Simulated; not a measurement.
# The substitutional impurity La_Al in AlN (F-43m) at charge +1

Wanted: the geometry of La_Al at charge +1 in AlN (F-43m), and the states that it brings. We take a cell of 54 host atoms with 1 Al taken out and 1 La put in.

Calculated with an electronic-structure code; plane-wave PAW DFT, r2SCAN; relaxation and single points of a defect supercell at fixed charge in a uniform background.

**1. The starting structure**

The cell holds 54 atoms: 26 Al, 27 N and 1 La. Cell: a = 9.269 Å, b = 9.269 Å, c = 9.269 Å, α = 60.0°, β = 60.0°, γ = 60.0°. It derives from AlN (space group F-43m). Nearest the centre at fractional (0.333, 0.667, 0.667): La35 at 0.00 Å, N34 at 1.89 Å, N30 at 1.89 Å, N18 at 1.89 Å, N36 at 1.89 Å, Al23 at 3.09 Å, Al31 at 3.09 Å, Al5 at 3.09 Å. The cell carries charge +1.

Coordinates:

```xyz
54
Lattice="0.0000 6.5542 6.5542 6.5542 0.0000 6.5542 6.5542 6.5542 0.0000" Properties=species:S:1:pos:R:3 pbc="T T T"
Al    0.0000    0.0000    0.0000
N     1.0924    1.0924    1.0924
Al    2.1847    2.1847    0.0000
N     3.2771    3.2771    1.0924
Al    4.3695    4.3695    0.0000
N     5.4618    5.4618    1.0924
Al    2.1847    0.0000    2.1847
N     3.2771    1.0924    3.2771
Al    4.3695    2.1847    2.1847
N     5.4618    3.2771    3.2771
Al    6.5542    4.3695    2.1847
N     7.6466    5.4618    3.2771
Al    4.3695    0.0000    4.3695
N     5.4618    1.0924    5.4618
Al    6.5542    2.1847    4.3695
N     7.6466    3.2771    5.4618
Al    8.7389    4.3695    4.3695
N     9.8313    5.4618    5.4618
Al    0.0000    2.1847    2.1847
N     1.0924    3.2771    3.2771
Al    2.1847    4.3695    2.1847
N     3.2771    5.4618    3.2771
Al    4.3695    6.5542    2.1847
N     5.4618    7.6466    3.2771
Al    2.1847    2.1847    4.3695
N     3.2771    3.2771    5.4618
Al    4.3695    4.3695    4.3695
N     5.4618    5.4618    5.4618
Al    6.5542    6.5542    4.3695
N     7.6466    7.6466    5.4618
Al    4.3695    2.1847    6.5542
N     5.4618    3.2771    7.6466
Al    6.5542    4.3695    6.5542
N     7.6466    5.4618    7.6466
La    8.7389    6.5542    6.5542
N     9.8313    7.6466    7.6466
Al    0.0000    4.3695    4.3695
N     1.0924    5.4618    5.4618
Al    2.1847    6.5542    4.3695
N     3.2771    7.6466    5.4618
Al    4.3695    8.7389    4.3695
N     5.4618    9.8313    5.4618
Al    2.1847    4.3695    6.5542
N     3.2771    5.4618    7.6466
Al    4.3695    6.5542    6.5542
N     5.4618    7.6466    7.6466
Al    6.5542    8.7389    6.5542
N     7.6466    9.8313    7.6466
Al    4.3695    4.3695    8.7389
N     5.4618    5.4618    9.8313
Al    6.5542    6.5542    8.7389
N     7.6466    7.6466    9.8313
Al    8.7389    8.7389    8.7389
N     9.8313    9.8313    9.8313
```

The host's dielectric constants go in as inputs: 4.64 for the electrons alone, 8.51 with the ions, computed on the host (DFPT, PBEsol, on the r2SCAN cell), and a cell off the functional's own equilibrium shifts the ionic part.

The cell's shortest repeat is 9.3 Å.

The total moment is held at 1 μB.

**2. Geometry, r2SCAN**

Each atom starts 0.05 Å or so off its site in a random direction: a symmetric start keeps its symmetry, and would miss off-centre moves and Jahn–Teller distortions. Forces are taken at one point at (¼, ¼, ¼). The cell holds 1 electron fewer than the neutral one, with a uniform background that keeps it neutral on the whole. The electron count is odd, so at least one spin is unpaired; this run locks the moment at 1 μB.

Contents of qp1_M1.relax/input.yaml:

```yaml
crystal:
  lattice:
    - [0.0, 2.18472995, 2.18472995]
    - [2.18472995, 0.0, 2.18472995]
    - [2.18472995, 2.18472995, 0.0]
  atoms:
    - { symbol: Al, position: [0.0, 0.0, 0.0] }
    - { symbol: "N", position: [0.25, 0.25, 0.25] }
  supercell: [3, 3, 3]
  defects: [{ substitution: { at: 34, symbol: La } }]
total_charge: 1
basis:
  ecutwfc: 500
  xc_grid: 2
hamiltonian:
  xc: r2scan
  pseudopotentials: { kind: paw, paw: { folder: soft_1 } }
kpoints:
  mp_grid: { grid: [1, 1, 1], shift: [0.25, 0.25, 0.25] }
magnetization:
  spin_polarized: true
  initial_magnetization: 1
  spin_locking: { lock_magnetization: hard }
scf:
  occupations: { method: fixed }
  max_iter: 100
output:
  forces: true
  charged_corrections: { epsilon: 4.64, static_epsilon: 8.51 }
relax:
  f_tol: 0.02
  max_steps: 80
  random_displacement: { amplitude: 0.05, seed: 266 }
checkpoint:
  write: "../qp1_M1.relax.run"
  compress: false
  write_wavefunctions: true
  write_every: 100000
```

On the command line:

```console
$ dft run input.yaml --threads 4 --pin off --max-ram 7536MiB --backend cpu --events-out ev --progress --plain --runs-dir out
```

Numbers of over 12 decimals in the logs are rounded to 6 here.

Output:

```text
[... repeated set-up lines and file paths are left out, and long positions are rounded to six places ...]
Warning: This run holds its total moment fixed (magnetization.spin_locking.lock_magnetization: hard) and mixes its density by anderson or broyden (scf.mixing.algorithm, typed or taken by auto). [...]
Engine: dft, x86_64-unknown-linux-gnu
Pseudopotentials: kind: paw
Pseudopotential: Al, paw, valence charge 3, recommended cutoff 500 eV (meta_gga), soft_1/Al.paw
Pseudopotential: N, paw, valence charge 5, recommended cutoff 500 eV (meta_gga), soft_1/N.paw
Pseudopotential: La, paw, valence charge 11, recommended cutoff 500 eV (meta_gga), soft_1/La.paw
Functional definition: r2SCAN
  parameter k0 = 0.174
  parameter k1 = 0.065
  parameter a1 = 4.9479
  exchange = r2scan_x(k0 = k0, k1 = k1, a1 = a1)
  correlation = r2scan_c
Crystal: 54 atoms, lattice volume = 563.102 Å³
Basis set: ecut = 500 eV, 14331 PW (Γ), exchange–correlation on 144×144×144 points (8 copies of the dense FFT grid, shifted against one another)
Bands: 166, of which v1, the nominal top of the filled ones, is band 112 counted from 1 (111 counted from 0)
Symmetry: 1 space group operations
k-points: 1
Non-local potential: Al, projectors of the file, l = 0: 2, l = 1: 2, l = 2: 1
Non-local potential: N, projectors of the file, l = 0: 2, l = 1: 2, l = 2: 1
Non-local potential: La, projectors of the file, l = 0: 3, l = 1: 2, l = 2: 2, l = 3: 3
PAW form: soft (Blöchl's): semilocal exchange-correlation on the pseudo side does not see the compensation charge
PAW frozen core: Al, regenerated for the run's functional (the file was generated under x = pbe(κ = 0.804, μ = 0.219515), c = pbe(β = 0.066725))
PAW frozen core: N, regenerated for the run's functional (the file was generated under x = pbe(κ = 0.804, μ = 0.219515), c = pbe(β = 0.066725))
PAW frozen core: La, regenerated for the run's functional (the file was generated under x = pbe(κ = 0.804, μ = 0.219515), c = pbe(β = 0.066725))
PAW one-centre angular grid: Al, 302 points (default); XC on 160 Gauss nodes
PAW one-centre angular grid: N, 302 points (default); XC on 160 Gauss nodes
PAW one-centre angular grid: La, 974 points (default); XC on 160 Gauss nodes
Initial density: superposition of atomic densities (chi_scale 0.1, normalization cell, long waves kept (reshape's long-wave potential 0.14 eV rms))
Starting moments: Σ|m| = 1 μB on 54 of 54 sites
Initial wavefunctions: pseudopotential atomic-orbital guess
Functional: x = r2scan, c = r2scan; τ floored in thin density (d = 2e-4 eV/Å³)
SCF iter   1: F=—  HF=-30825.022070 eV  |F-HF|=—  |Δ(HF+E_count)|=         —  Δρ=7.11e-2 (↑7.11e-2 ↓7.00e-2)  dr2=1.60e2  dr2_τ=3.93e0  dr2_m=9.19e-2  M=1.000 μB ∫|m|=1.013 μB  β_m=1.20  ethr=3.10e-3  ⟨swp⟩=5.0  Hψ=1095  notcnv=0  defer=94
preconditioner: auto → Resta (q_TF=auto, 2.338 Å⁻¹)  ε∞=3.7  [insulator: Δε(μ)=0.092 eV  Ē_g=14.179 eV  n_scr=112 (ndim 8)  ℏωp=23.3 eV  f_vac=0.000  ε∞_Penn≈3.7]
spin=Collinear: Resta preconditioning applied to the charge; magnetization (m = ρ↑ − ρ↓) channel mixes plain (no charge-response kernel on spin).
SCF iter   2: F=—  HF=-30793.269138 eV  |F-HF|=—  |Δ(HF+E_count)|=    3.18e1  Δρ=3.84e-2 (↑3.84e-2 ↓3.82e-2)  dr2=5.06e1  dr2_τ=2.76e-1  dr2_m=1.70e-3  M=1.000 μB ∫|m|=1.155 μB  β_m=1.20  ethr=3.10e-3  ⟨swp⟩=3.5  Hψ=590  notcnv=0  defer=103  κ⁻¹=1.0e0(r=1)
SCF iter   3: F=—  HF=-30786.146521 eV  |F-HF|=—  |Δ(HF+E_count)|=    7.12e0  Δρ=2.19e-2 (↑1.82e-2 ↓2.19e-2)  dr2=5.31e0  dr2_τ=9.19e-2  dr2_m=2.02e-1  M=1.000 μB ∫|m|=1.317 μB  β_m=1.20  ethr=3.10e-3  ⟨swp⟩=4.0  Hψ=594  notcnv=0  defer=103  κ⁻¹=8.9e-2(r=2)
SCF iter   4: F=—  HF=-30786.647728 eV  |F-HF|=—  |Δ(HF+E_count)|=   5.01e-1  Δρ=1.43e-2 (↑1.42e-2 ↓1.43e-2)  dr2=2.66e0  dr2_τ=3.17e-2  dr2_m=2.57e-3  M=1.000 μB ∫|m|=1.207 μB  β_m=1.20  ethr=2.38e-3  ⟨swp⟩=2.0  Hψ=353  notcnv=0  defer=104  κ⁻¹=9.8e-3(r=3)
SCF iter   5: F=—  HF=-30786.864606 eV  |F-HF|=—  |Δ(HF+E_count)|=   2.17e-1  Δρ=5.71e-3 (↑5.64e-3 ↓5.71e-3)  dr2=4.06e-1  dr2_τ=6.04e-3  dr2_m=3.42e-3  M=1.000 μB ∫|m|=1.233 μB  β_m=1.20  ethr=1.19e-3  ⟨swp⟩=3.0  Hψ=464  notcnv=0  defer=101  κ⁻¹=2.5e-3(r=4)
SCF iter   6: F=—  HF=-30786.925945 eV  |F-HF|=—  |Δ(HF+E_count)|=   6.13e-2  Δρ=2.39e-3 (↑1.86e-3 ↓2.39e-3)  dr2=6.15e-2  dr2_τ=9.48e-4  dr2_m=2.85e-3  M=1.000 μB ∫|m|=1.205 μB  β_m=1.20  ethr=1.82e-4  ⟨swp⟩=2.0  Hψ=352  notcnv=0  defer=105  κ⁻¹=7.4e-4(r=5)
SCF iter   7: F=—  HF=-30786.936658 eV  |F-HF|=—  |Δ(HF+E_count)|=   1.07e-2  Δρ=7.13e-4 (↑7.13e-4 ↓7.13e-4)  dr2=6.77e-3  dr2_τ=1.05e-4  dr2_m=1.94e-4  M=1.000 μB ∫|m|=1.168 μB  β_m=1.20  ethr=2.76e-5  ⟨swp⟩=2.5  Hψ=459  notcnv=0  defer=105  κ⁻¹=8.6e-5(r=6)
SCF iter   8: F=—  HF=-30786.938110 eV  |F-HF|=—  |Δ(HF+E_count)|=   1.45e-3  Δρ=4.73e-4 (↑4.66e-4 ↓4.73e-4)  dr2=2.96e-3  dr2_τ=4.06e-5  dr2_m=8.73e-6  M=1.000 μB ∫|m|=1.168 μB  β_m=1.20  ethr=3.03e-6  ⟨swp⟩=2.0  Hψ=456  notcnv=0  defer=105  κ⁻¹=1.0e-5(r=7)
SCF iter   9: F=—  HF=-30786.938888 eV  |F-HF|=—  |Δ(HF+E_count)|=   7.77e-4  Δρ=1.66e-4 (↑1.55e-4 ↓1.66e-4)  dr2=3.54e-4  dr2_τ=5.76e-6  dr2_m=2.76e-5  M=1.000 μB ∫|m|=1.170 μB  β_m=1.20  ethr=1.33e-6  ⟨swp⟩=2.0  Hψ=459  notcnv=0  defer=105  κ⁻¹=1.5e-6(r=8)
SCF iter  10: F=—  HF=-30786.939019 eV  |F-HF|=—  |Δ(HF+E_count)|=   1.31e-4  Δρ=1.00e-4 (↑7.68e-5 ↓1.00e-4)  dr2=1.50e-4  dr2_τ=1.31e-6  dr2_m=4.22e-6  M=1.000 μB ∫|m|=1.168 μB  β_m=1.20  ethr=1.59e-7  ⟨swp⟩=2.0  Hψ=455  notcnv=0  defer=105  κ⁻¹=1.1e-6(r=8)
SCF iter  11: F=—  HF=-30786.939039 eV  |F-HF|=—  |Δ(HF+E_count)|=   2.04e-5  Δρ=4.83e-5 (↑4.83e-5 ↓4.31e-5)  dr2=3.03e-5  dr2_τ=3.67e-7  dr2_m=6.72e-7  M=1.000 μB ∫|m|=1.168 μB  β_m=1.20  ethr=6.71e-8  ⟨swp⟩=2.0  Hψ=455  notcnv=0  defer=105  κ⁻¹=6.3e-6(r=8)
SCF iter  12: F=—  HF=-30786.939047 eV  |F-HF|=—  |Δ(HF+E_count)|=   8.09e-6  Δρ=2.48e-5 (↑2.48e-5 ↓2.14e-5)  dr2=7.63e-6  dr2_τ=1.14e-7  dr2_m=2.65e-7  M=1.000 μB ∫|m|=1.168 μB  β_m=1.20  ethr=4.48e-9  ⟨swp⟩=4.0  Hψ=926  notcnv=0  κ⁻¹=4.5e-6(r=8)
SCF iter  13: F=-30786.939049 eV  HF=-30786.939049 eV  |F-HF|=2.88e-7  |Δ(HF+E_count)|=   2.02e-6  Δρ=1.29e-5 (↑1.15e-5 ↓1.29e-5)  dr2=2.18e-6  dr2_τ=3.61e-8  dr2_m=5.19e-8  M=1.000 μB ∫|m|=1.168 μB  ethr=3.42e-9  ⟨swp⟩=4.0  Hψ=842  notcnv=0
SCF 1 converged in 13 iterations: F = -30786.939049 eV  dr2 = 2.18e-6
  greatest PAW one-centre occupation: 0.962 electrons in one spin orbital (limit 2), on the La atom at site 34 (counted from 0), in its partial waves of l = 0
[...]
SCF iter   4: F=—  HF=-30794.282001 eV  |F-HF|=—  |Δ(HF+E_count)|=   5.30e-6  Δρ=1.75e-4 (↑1.32e-4 ↓1.75e-4)  dr2=2.52e-4  dr2_τ=1.06e-5  dr2_m=4.35e-5  M=1.000 μB ∫|m|=1.198 μB  β_m=1.20  ethr=7.85e-7  ⟨swp⟩=2.0  Hψ=459  notcnv=0  defer=102  κ⁻¹=1.8e-2(r=3)
SCF iter   5: F=—  HF=-30794.282096 eV  |F-HF|=—  |Δ(HF+E_count)|=   9.58e-5  Δρ=1.19e-4 (↑8.02e-5 ↓1.19e-4)  dr2=1.59e-4  dr2_τ=2.42e-6  dr2_m=1.07e-5  M=1.000 μB ∫|m|=1.198 μB  β_m=1.20  ethr=1.13e-7  ⟨swp⟩=2.0  Hψ=452  notcnv=0  defer=100  κ⁻¹=5.5e-3(r=4)
SCF iter   6: F=—  HF=-30794.282111 eV  |F-HF|=—  |Δ(HF+E_count)|=   1.46e-5  Δρ=3.27e-5 (↑2.70e-5 ↓3.27e-5)  dr2=1.16e-5  dr2_τ=2.16e-7  dr2_m=9.07e-7  M=1.000 μB ∫|m|=1.198 μB  β_m=1.20  ethr=7.14e-8  ⟨swp⟩=2.0  Hψ=454  notcnv=0  defer=100  κ⁻¹=1.2e-3(r=5)
SCF iter   7: F=—  HF=-30794.281874 eV  |F-HF|=—  |Δ(HF+E_count)|=   2.37e-4  Δρ=1.95e-5 (↑1.80e-5 ↓1.95e-5)  dr2=4.97e-6  dr2_τ=7.08e-8  dr2_m=1.60e-7  M=1.000 μB ∫|m|=1.198 μB  β_m=1.20  ethr=5.21e-9  ⟨swp⟩=2.0  Hψ=454  notcnv=0  defer=100  κ⁻¹=1.8e-4(r=6)
SCF iter   8: F=—  HF=-30794.281876 eV  |F-HF|=—  |Δ(HF+E_count)|=   1.60e-6  Δρ=6.93e-6 (↑6.76e-6 ↓6.93e-6)  dr2=5.32e-7  dr2_τ=8.65e-9  dr2_m=1.08e-8  M=1.000 μB ∫|m|=1.198 μB  β_m=1.20  ethr=2.23e-9  ⟨swp⟩=2.0  Hψ=455  notcnv=0  defer=100  κ⁻¹=2.9e-5(r=7)
SCF iter   9: F=—  HF=-30794.281876 eV  |F-HF|=—  |Δ(HF+E_count)|=   4.02e-7  Δρ=3.15e-6 (↑2.41e-6 ↓3.15e-6)  dr2=9.73e-8  dr2_τ=1.66e-9  dr2_m=5.40e-9  M=1.000 μB ∫|m|=1.198 μB  β_m=1.20  ethr=4.48e-11  ⟨swp⟩=2.0  Hψ=1018  notcnv=0  κ⁻¹=7.8e-6(r=8)
SCF iter  10: F=-30794.281876 eV  HF=-30794.281876 eV  |F-HF|=9.74e-9  |Δ(HF+E_count)|=   4.80e-8  Δρ=1.58e-6 (↑1.40e-6 ↓1.58e-6)  dr2=2.67e-8  dr2_τ=3.63e-10  dr2_m=7.03e-10  M=1.000 μB ∫|m|=1.198 μB  ethr=4.36e-11  ⟨swp⟩=3.0  Hψ=786  notcnv=0
SCF 17 converged in 10 iterations: F = -30794.281876 eV  dr2 = 2.67e-8
relax step  17: F+E_penalty+E_count = -30794.28187615 eV  Δ(F+E_penalty+E_count) = -4.722e-4 eV  max|allowed force component| = 1.923e-2 eV/Å  Δτ_max = 0.0226 Å  (10 SCF iters, accepted)
NSCF: frozen V_eff on 1 k-points
the band table was solved once a step of the walk had ended and its energy, with any forces and stress, was formed, with the checks that follow a solve (1923 applications of the Hamiltonian). They found nothing against the state; [...]
iter 1 solved again at ethr=1.20e-11 eV; its pass at ethr=3.10e-3 eV (dr2=2.67e-8 eV) is discarded
SCF iter   1: F=—  HF=-30794.281876 eV  |F-HF|=—  |Δ(HF+E_count)|=         —  Δρ=1.58e-6 (↑1.40e-6 ↓1.58e-6)  dr2=2.67e-8  dr2_τ=3.63e-10  dr2_m=7.04e-10  M=1.000 μB ∫|m|=1.198 μB  β_m=1.20  ethr=1.20e-11  ⟨swp⟩=1.0  Hψ=922  notcnv=0
SCF iter   2: F=-30794.281876 eV  HF=-30794.281876 eV  |F-HF|=5.77e-9  |Δ(HF+E_count)|=   6.46e-9  Δρ=1.14e-6 (↑1.06e-6 ↓1.14e-6)  dr2=1.62e-8  dr2_τ=1.55e-10  dr2_m=9.77e-11  M=1.000 μB ∫|m|=1.198 μB  ethr=1.20e-11  ⟨swp⟩=3.0  Hψ=566  notcnv=0
SCF 18 converged in 2 iterations: F = -30794.281876 eV  dr2 = 1.62e-8
NSCF: frozen V_eff on 1 k-points
the band table was solved once a step of the walk had ended and its energy, with any forces and stress, was formed, with the checks that follow a solve (1271 applications of the Hamiltonian). They found nothing against the state; [...]
SCF converged after 2 iterations
Stability not checked: this state was not tested for a lower state beside it, because the mixer in use, unlike msr1, does not test its closes by its own steps (another_mixer; see scf.mixing.algorithm and scf.lower_state_search)
Magnetization: 1.0000 μB (112.0000 up, 111.0000 down)
Absolute magnetization: 1.2004 μB (∫|ρ↑−ρ↓|, with the PAW one-centre terms)
Spin contamination: 0.0071 ħ² per cell (⟨S²⟩ above its minimum at these occupations)
Per-site moments (μB) at R_I (Å): [(-5.441023782452497e-6, 0.779030), (-0.000121184, 0.778171), (1.911380083690796e-5, 0.779188), [... 51 left out ...]
Free energy (F): -30794.281876 eV
Harris-Foulkes:  -30794.281876 eV  (|F-HF|=5.77e-9)
Internal energy: -30794.281876 eV  (E = F + TS)
E sigma→0 (E₀):  -30794.281876 eV
Fermi energy:    7.696387 (↑ 7.696387, ↓ 7.660919) eV
--- Per-component energies (eV) ---
  E_band       = 348.280246
  E_kinetic    = 4441.046433
  E_local      = -5928.466526  (includes V_loc(G=0)·N_el)
  E_nonlocal   = 1255.203866
  E_hartree    = 2222.482824
  E_xc         = -2697.937154
  E_vxc        = -3305.609487  (∫ρ·V_xc dr)
  E_paw        = -21299.967812  (= ΣΔE_a)
  E_vpaw       = -734.835524  (= ΣTr[D̂ρ^β])
  E_aug_tail   = -0.000138  (compensation charges beyond the density's cutoff)
  E_vtau       = 175.975929  (kinetic-family band-sum trace: ∫τ·v_τ [+ j·A + Jᵃ·Aᵃ] dr)
  E_ewald      = -8784.350533
  E_core_change = -2.292837  (= ΣΔE_core)
  E_smearing   = -0.000000  (= −TS)
  E_closure    = -0.000000  (closes the sum)
  E_deformation_potential = 17.983787  (in the stress; not in F)
  Σ components = -30794.281876   (vs F -30794.281876, Δ=0.00e0)
--- Forces (eV/Å), atoms counted from 1 ---
  atom   1  Al    -0.00034332     0.00252650    -0.00083793
  atom   2  N      0.00088004    -0.00268564    -0.00036411
  [... 2 atoms left out ...]
  atom   5  Al     0.00221688     0.00005794     0.00029814
  [... 7 atoms left out ...]
  atom  13  Al    -0.00549645     0.00861912     0.00213801
  [... 4 atoms left out ...]
  atom  18  N      0.01167780    -0.01978335    -0.00334410
  [... 4 atoms left out ...]
  atom  23  Al     0.00451573     0.00657700     0.00368262
  [... 6 atoms left out ...]
  atom  30  N      0.00486656    -0.00429347     0.01166483
  atom  31  Al    -0.00603488    -0.00183592    -0.00342658
  [... 2 atoms left out ...]
  atom  34  N     -0.00042282    -0.00595758    -0.00122379
  atom  35  La    -0.01203820    -0.00232454    -0.01006641
  atom  36  N      0.00281608     0.00126993     0.00162770
  [... 16 atoms left out ...]
  atom  53  Al    -0.00311302     0.00063263     0.00052248
  [... 1 atom left out ...]
  max |Σ_I F_I| component: 3.12e-2 eV/Å
--- Charged-cell corrections in eV (Makov–Payne, q = +1.000 e, ε = 8.510) ---
  F (periodic)     = -30794.281876  (uncorrected; the corrections below are reported, never added to it)
  E_corr1          = +0.295917  (monopole, q²α_M/2εL)
  F Makov-Payne    = -30793.985959  (F + E_corr1; no measured alignment; for a localised charge, not one spread in a band: unchecked)
  no potential alignment in this run, which stands beside a crystal: run the host's input off dft write-host-input, and read the two finished runs by dft place-levels (neither reads a slab, a wire or a sheet, whose cell leaves a vacuum)
--- Band table (eV) ---
  k-point 0 ↑: bands = ["-23.1275", "-9.3976", "-8.7659", "-8.4774", [... 158 left out ...] "18.1687", "18.2260", "18.2659", "18.3142"]
  k-point 0 ↓: bands = ["-23.0443", "-9.0097", "-8.5935", "-8.4451", [... 158 left out ...] "18.1852", "18.2332", "18.3022", "18.3313"]
--- Relaxed structure (17 steps of the walk, 16 accepted, 0 SCFs on fresh bases) ---
  F+E_penalty+E_count = -30794.28187615 eV   max|allowed force component| = 1.923e-2 eV/Å
  atoms:
    - { symbol: Al, position: [-0.001460, 0.003756, -0.001219] }
    - { symbol: N, position: [0.082936, 0.086484, 0.082510] }
    [... 2 atoms left out ...]
    - { symbol: Al, position: [-0.006625, 0.013605, 0.663276] }
    [... 7 atoms left out ...]
    - { symbol: Al, position: [-0.013090, 0.672732, 0.009099] }
    [... 4 atoms left out ...]
    - { symbol: N, position: [0.033970, 0.775237, 0.762154] }
    [... 4 atoms left out ...]
    - { symbol: Al, position: [0.332818, 0.001750, 0.666137] }
    [... 6 atoms left out ...]
    - { symbol: N, position: [0.445458, 0.348168, 0.770620] }
    - { symbol: Al, position: [0.332367, 0.669460, 0.003814] }
    [... 2 atoms left out ...]
    - { symbol: N, position: [0.422537, 0.761551, 0.391140] }
    - { symbol: La, position: [0.321252, 0.638343, 0.684733] }
    - { symbol: N, position: [0.422707, 0.759398, 0.759254] }
    [... 16 atoms left out ...]
    - { symbol: Al, position: [0.666617, 0.670031, 0.666096] }
    [... 1 atom left out ...]
```

The job ended after 2.6 min (4 threads of Intel Xeon Platinum 8559C (Emerald Rapids), shared host; peak memory 2 GiB).

Relaxation path:

```tsv
step	energy less that of the first step (eV)	largest force component (eV/Å)
1	0.0000	6.6930
2	-5.3989	3.1896
3	-7.1655	0.7963
4	-7.2708	0.5258
5	-7.3336	0.2370
6	-7.3396	0.0607
7	-7.3405	0.0361
8	-7.3411	0.0098
9	-7.3411	0.0045
10	-7.3412	0.0036
11	-7.3412	0.0047
12	-7.3413	0.0123
13	-7.2970	0.6010
14	-7.3414	0.0111
15	-7.3421	0.0413
16	-7.3424	0.0226
17	-7.3428	0.0192
```

Relaxation step 13 was tried and not accepted.

The atoms that moved most (Å, from the sites as typed, ahead of the random displacement, the mean shift of all atoms taken out):

```tsv
atom	dx	dy	dz	length
N30	-0.321	0.327	-0.256	0.525
N18	0.238	-0.240	-0.154	0.372
La35	-0.074	0.043	-0.261	0.275
N34	-0.099	-0.125	0.118	0.198
N36	0.115	0.104	0.105	0.187
Al29	-0.121	0.003	-0.089	0.151
Al25	-0.001	0.117	-0.084	0.144
Al47	-0.094	0.095	0.050	0.143
```

The largest force component ends at 0.0192 eV/Å, within the tolerance of 0.02 eV/Å. The energy fell by 7.34 eV, counted from the randomly displaced start.

Neighbours of La35 at the end:

```tsv
atom	distance (Å)
N18	2.199
N30	2.207
N34	2.236
N36	2.258
Al29	3.006
Al25	3.024
Al17	3.049
Al13	3.066
```

(Part 1 of 2 ends here.)

[Logs are printed without paths, hosts, clocks, repeated set-up lines and the standing remarks that a program may print on its own settings, such as how far it seeks lower states.]

[Hosts, paths, dates, database ids (printed as entryN), source tags and the programs' standing remarks are cut or masked in the printed files.]

[A defect's name tells the site on which it was built; relaxed atoms can leave that site.]

[For some hosts the program warned that the k-mesh of the response run may be too coarse for force constants and the static dielectric constant; such warnings are not shown here.]
